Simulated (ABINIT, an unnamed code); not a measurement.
# CdCl2 (P-4m2): G0W0 on several meshes in ABINIT, part 2 of 2

How does the mesh move the gap of CdCl2 (P-4m2)?

ABINIT 10.8.3; LDA and many-body steps on it, plane waves. Known limits of the many-body steps: not at the basis limit; d shell near the gap, gap tends to lie low; no spin-orbit coupling; coarse k mesh.

So far. Step 4 (2×2×2): The gap on the mesh goes from 2.71 eV to 5.16 eV, a correction of +2.45 eV. Step 5 (Empty states on the mesh, 2×2×1 mesh, 81 bands): On this mesh the gap is 2.710 eV.

## Step 7: 2×2×1

This step: G0W0 on LDA, plane waves, norm-conserving pseudopotentials.

Contents of run.abi:

```
acell 3*1.0 Angstrom
rprim 
  4.077075690000 0.000000000000 0.000000000000
  0.000000000000 4.077075690000 0.000000000000
  0.000000000000 0.000000000000 5.346555530000
ntypat 2
znucl 48 17
natom 3
typat 1 2 2
xred 
  0.500000000000 0.500000000000 0.500000000000
  0.000000000000 0.500000000000 0.231148640000
  0.500000000000 0.000000000000 0.768851360000
pp_dirpath "pseudos"
pseudos "Cd.upf, Cl.upf"
ecut 47
ngkpt 2 2 1
nshiftk 1
shiftk 0 0 0
kptopt 1
chksymbreak 0
istwfk *1
occopt 1
irdwfk 1
optdriver 4
nband 75
gwcalctyp 0
ecutsigx 47
symsigma 1
nkptgw 1
kptgw 
  0.0000000000 0.0000000000 0.0000000000
bdgw 
  16 19
ecuteps 4.2
irdscr 1
ppmodel 1
indata_prefix "in"
outdata_prefix "out"
tmpdata_prefix "tmp"
```

Launch:

```console
$ OMP_NUM_THREADS=1 mpirun -n 4 abinit run.abi > log
```

Numbers of over 12 decimals in the logs are rounded to 6 here.

Output:

```text
.Version 10.8.3 of ABINIT. v10.8.2 released Aug 2026.

 Symmetries : space group P-4 m 2 (#115); Bravais tP (primitive tetrag.)
[... echo of the input left out ...]
== DATASET  1 ==================================================================
-   mpi_nproc: 4, omp_nthreads: 1 (-1 if OMP is not activated)

--- !DatasetInfo
iteration_state: {dtset: 1, }
dimensions: {natom: 3, nkpt: 3, mband: 75, nsppol: 1, nspinor: 1, nspden: 1, mpw: 9248, }
cutoff_energies: {ecut:  47.0, pawecutdg:  -1.0, }
electrons: {nelect:   3.40000000E+01, charge:   0.00000000E+00, occopt:   1.00000000E+00, tsmear:   1.00000000E-02, }

 SIGMA: Calculation of the GW corrections

 Based on a program developped by R.W. Godby, V. Olevano, G. Onida, and L. Reining.
 Incorporated in ABINIT by V. Olevano, G.-M. Rignanese, and M. Torrent.
.Using double precision arithmetic ; gwpc =  8

[... cell and pseudopotentials left out ...]
--------------------------------------------------------------------------------

 ==== K-mesh for the wavefunctions ====
 Number of points in the irreducible wedge :     3
[... list of points left out ...]
 Together with  8 symmetry operations and time-reversal symmetry
 yields     4 points in the full Brillouin Zone.

 ==== Q-mesh for screening function ====
 Number of points in the irreducible wedge :     3
[... list of points left out ...]
 Together with  8 symmetry operations and time-reversal symmetry
 yields     4 points in the full Brillouin Zone.

 vcoul_init : cutoff-mode = AUXILIARY_FUNCTION
 q-points for optical limit:   1
     1)      0.000010    0.000020    0.000030
 setmesh: FFT mesh size selected  =    48x   48x   64
          total number of points  =       147456

 Number of electrons calculated from density =   34.0000; Expected =   34.0000
[...]
number of k-points in IBZ                           3
 number of q-points in IBZ                           3
 number of symmetry operations                       8
 number of k-points in BZ                            4
 number of q-points in BZ                            4
 number of frequencies for dSigma/dE                 9
 frequency step for dSigma/dE [eV]                0.25
 number of omega for Sigma on real axis              0
 max omega for Sigma on real axis  [eV]           0.00
 zcut for avoiding poles [eV]                     0.10

 EPSILON^-1 parameters (SCR file):
 dimension of the eps^-1 matrix on file            245
 dimension of the eps^-1 matrix used               245
 number of plane-waves for wavefunctions          9227
 number of bands                                    75
 number of q-points in IBZ                           3
 number of frequencies                               2
 number of real frequencies                          1
 number of imag frequencies                          1

 matrix elements of self-energy operator (all in [eV])

 Perturbative Calculation

--- !SelfEnergy_ee
iteration_state: {dtset: 1, }
kpoint     : [   0.000,    0.000,    0.000, ]
spin       : 1
KS_gap     :    2.710
QP_gap     :    4.838
Delta_QP_KS:    2.127
data: !SigmaeeData |
     Band     E0 <VxcDFT>   SigX SigC(E0)      Z dSigC/dE  Sig(E)    E-E0       E
       16   0.014 -15.402 -19.736   3.274   0.779  -0.284 -16.227  -0.825  -0.811
       17   0.014 -15.402 -19.736   3.274   0.779  -0.284 -16.227  -0.825  -0.811
       18   2.724 -11.089  -6.282  -3.215   0.818  -0.222  -9.786   1.302   4.026
       19   5.755  -9.202  -4.331  -3.446   0.827  -0.209  -8.023   1.179   6.934

== END DATASET(S) ==============================================================
================================================================================

 -outvars: echo values of variables after computation  --------
           etotal      0.0000000000E+00
            nband          75
             nkpt           3
          spgroup         115
 [... the other variables as echoed above ...]

 Calculation completed.
```

Numbers from this step:

* G0W0 gap on the points computed: 4.837 eV
* starting gap on the mesh: 2.710 eV
* k of the valence top: 0, 0, 0
* k of the conduction bottom: 0, 0, 0
* Z at the valence top: 0.779
* Z at the conduction bottom: 0.818
* least direct G0W0 gap on the computed points: 4.837 eV

Against G0W0 in ABINIT (2×2×2 mesh, 75 bands, screening to 114.3 eV, Godby-Needs plasmon pole), the gap moves by −0.324 eV.

## Step 8: Empty states on the mesh, 4×4×2 mesh, 81 bands

This step: DFT, LDA, plane waves, norm-conserving pseudopotentials.

run.abi, as its differences from that of step 7:

```diff
@@ -16,3 +16,3 @@
 ecut 47
-ngkpt 2 2 1
+ngkpt 4 4 2
 nshiftk 1
@@ -21,18 +21,10 @@
 chksymbreak 0
+iscf -2
+irdden 1
 istwfk *1
-occopt 1
-irdwfk 1
-optdriver 4
-nband 75
-gwcalctyp 0
-ecutsigx 47
-symsigma 1
-nkptgw 1
-kptgw 
-  0.0000000000 0.0000000000 0.0000000000
-bdgw 
-  16 19
-ecuteps 4.2
-irdscr 1
-ppmodel 1
+nband 81
+nbdbuf 6
+tolwfr 1e-09
+nstep 60
+prtvol 0
 indata_prefix "in"
```

Output:

```text
.Version 10.8.3 of ABINIT. v10.8.2 released Aug 2026.

 Symmetries : space group P-4 m 2 (#115); Bravais tP (primitive tetrag.)
[... echo of the input left out ...]
== DATASET  1 ==================================================================
-   mpi_nproc: 4, omp_nthreads: 1 (-1 if OMP is not activated)

--- !DatasetInfo
iteration_state: {dtset: 1, }
dimensions: {natom: 3, nkpt: 12, mband: 81, nsppol: 1, nspinor: 1, nspden: 1, mpw: 9250, }
cutoff_energies: {ecut:  47.0, pawecutdg:  -1.0, }
[...]
1.34284    1.41785    1.43209    1.43209    1.43320    1.45858    1.46139    1.47120
   1.56285    1.56285    1.56768    1.57209    1.59056    1.59056    1.60877    1.60984
   1.62285
 prteigrs : prtvol=0 or 1, do not print more k-points.

== END DATASET(S) ==============================================================
================================================================================

 -outvars: echo values of variables after computation  --------
            nband          81
             nkpt          12
          spgroup         115
 [... the other variables as echoed above ...]

 Calculation completed.
```

This step gave:

| Item | Value |
| --- | --- |
| gap | 2.710 eV |
| k of the valence top | 0, 0, 0 |
| k of the conduction bottom | 0, 0, 0 |
| least direct gap | 2.710 eV |
| k points computed | 12 |
| lowest point of the top converged band, above the valence top | 39.92 eV |

On this mesh the gap is 2.710 eV.

## Step 9: Screening, 4×4×2 mesh, 75 bands, screening to 114.3 eV

This step: RPA screening on LDA, plane waves, norm-conserving pseudopotentials.

run.abi, as its differences from that of step 8:

```diff
@@ -21,10 +21,11 @@
 chksymbreak 0
-iscf -2
-irdden 1
 istwfk *1
-nband 81
-nbdbuf 6
-tolwfr 1e-09
-nstep 60
-prtvol 0
+occopt 1
+irdwfk 1
+optdriver 3
+nband 75
+ecuteps 4.2
+inclvkb 2
+awtr 1
+symchi 1
 indata_prefix "in"
```

Output:

```text
.Version 10.8.3 of ABINIT. v10.8.2 released Aug 2026.

 Symmetries : space group P-4 m 2 (#115); Bravais tP (primitive tetrag.)
[... echo of the input left out ...]
== DATASET  1 ==================================================================
-   mpi_nproc: 4, omp_nthreads: 1 (-1 if OMP is not activated)

--- !DatasetInfo
iteration_state: {dtset: 1, }
dimensions: {natom: 3, nkpt: 12, mband: 75, nsppol: 1, nspinor: 1, nspden: 1, mpw: 9250, }
cutoff_energies: {ecut:  47.0, pawecutdg:  -1.0, }
[...]
--------------------------------------------------------------------------------
[... chi0 elements left out ...]
 For q-point:  0.000010 0.000020 0.000030
  dielectric constant =   3.1519
  dielectric constant without local fields =   3.7633

  Average fulfillment of the sum rule on Im[epsilon] for q-point    1 :     43.04  [%]
[... wings left out ...]
  q-point number  2        q = ( 0.250000, 0.000000, 0.000000) [r.l.u.]
--------------------------------------------------------------------------------
[... chi0 elements left out ...]
  Average fulfillment of the sum rule on Im[epsilon] for q-point    2 :     54.52  [%]

 [... 10 further q-points ...]
```

This step gave:

* ε∞ with local fields, on this mesh, along the program's q direction: 3.152
* the same without local fields: 3.763
* plasma frequency: 22.97 eV
* plane waves in the screening matrix: 245

## Step 10: 4×4×2

This step: G0W0 on LDA, plane waves, norm-conserving pseudopotentials.

run.abi, as its differences from that of step 9:

```diff
@@ -24,8 +24,15 @@
 irdwfk 1
-optdriver 3
+optdriver 4
 nband 75
+gwcalctyp 0
+ecutsigx 47
+symsigma 1
+nkptgw 1
+kptgw 
+  0.0000000000 0.0000000000 0.0000000000
+bdgw 
+  16 19
 ecuteps 4.2
-inclvkb 2
-awtr 1
-symchi 1
+irdscr 1
+ppmodel 1
 indata_prefix "in"
```

Output:

```text
.Version 10.8.3 of ABINIT. v10.8.2 released Aug 2026.

 Symmetries : space group P-4 m 2 (#115); Bravais tP (primitive tetrag.)
[... echo of the input left out ...]
== DATASET  1 ==================================================================
-   mpi_nproc: 4, omp_nthreads: 1 (-1 if OMP is not activated)

--- !DatasetInfo
iteration_state: {dtset: 1, }
dimensions: {natom: 3, nkpt: 12, mband: 75, nsppol: 1, nspinor: 1, nspden: 1, mpw: 9250, }
cutoff_energies: {ecut:  47.0, pawecutdg:  -1.0, }
[...]
17   0.014 -15.382 -19.810   2.932   0.792  -0.262 -16.567  -1.185  -1.171
       18   2.724 -11.131  -6.759  -2.725   0.836  -0.196  -9.754   1.378   4.102
       19   5.755  -9.273  -4.736  -3.017   0.847  -0.181  -7.985   1.287   7.042

== END DATASET(S) ==============================================================
================================================================================

 -outvars: echo values of variables after computation  --------
           etotal      0.0000000000E+00
            nband          75
             nkpt          12
          spgroup         115
 [... the other variables as echoed above ...]

 Calculation completed.
```

Numbers from this step:

```yaml
g0w0_gap_on_the_points_computed: 5.273 eV
starting_gap_on_the_mesh: 2.710 eV
k_of_the_valence_top: 0, 0, 0
k_of_the_conduction_bottom: 0, 0, 0
least_direct_g0w0_gap_on_the_computed_points: 5.273 eV
```

Against G0W0 in ABINIT (2×2×2 mesh, 75 bands, screening to 114.3 eV, Godby-Needs plasmon pole), the gap moves by +0.112 eV.

## Step 11: Side by side

```csv
run,mesh,bands,screening cutoff (eV),DFT gap (eV),gap on the mesh (eV),direct (eV),ε∞ used
2×2×2,2×2×2,75,114.3,2.710,5.161,5.161,3.98
2×2×1,2×2×1,75,114.3,2.710,4.837,4.837,4.71
4×4×2,4×4×2,75,114.3,2.710,5.273,5.273,3.15
```

## Step 12: What came out

```json
{"2×2×2": "5.161 eV", "2×2×1": "4.837 eV", "4×4×2": "5.273 eV", "known limits": "not at the basis limit; d shell near the gap, gap tends to lie low; no spin-orbit coupling; coarse k mesh"}
```

2×2×1: −0.324 eV against 2×2×2. 4×4×2: +0.112 eV against 2×2×2. Bands and cutoff are finite, so the gap is not at the basis limit. The miss can reach some tenths of an eV and take either sign; the mesh is an error of its own. In the G0W0 runs levels were corrected at 1 k point alone, so a gap called «on the mesh» is the least over those, and an edge elsewhere would be missed. The 2×2×2 mesh is coarse for this cell, which bears on the long-range parts of exchange and screening. A d shell, filled or nearly so, lies near the gap. One-shot GW converges very slowly in bands there, not always from below, and on a semilocal start the gap tends to come out low; starts rich in exact exchange can overshoot instead. The many-body steps are scalar-relativistic: spin-orbit coupling is not in them.

[Paths, hosts, dates, memory and timing lines, banners, echoed tables and standing remarks are left out of the program output.]

[Logs are printed without paths, hosts, clocks, repeated set-up lines and the standing remarks that a program may print on its own settings, such as how far it seeks lower states.]

[Runs of the session that timed out or met a known fault of the program may be left out.]

[Hosts, paths, dates, database ids (printed as entryN), source tags and the programs' standing remarks are cut or masked in the printed files.]

[G0W0 gaps are taken among the corrected bands and points alone; a level outside them can change the order at an edge.]

[Where the unnamed code stands beside ABINIT at settings called matched, ABINIT's density can come from a denser mesh and the files from another edition; pairs whose starting gaps differed by over 0.03 eV were left out, so agreement reads better than it is.]
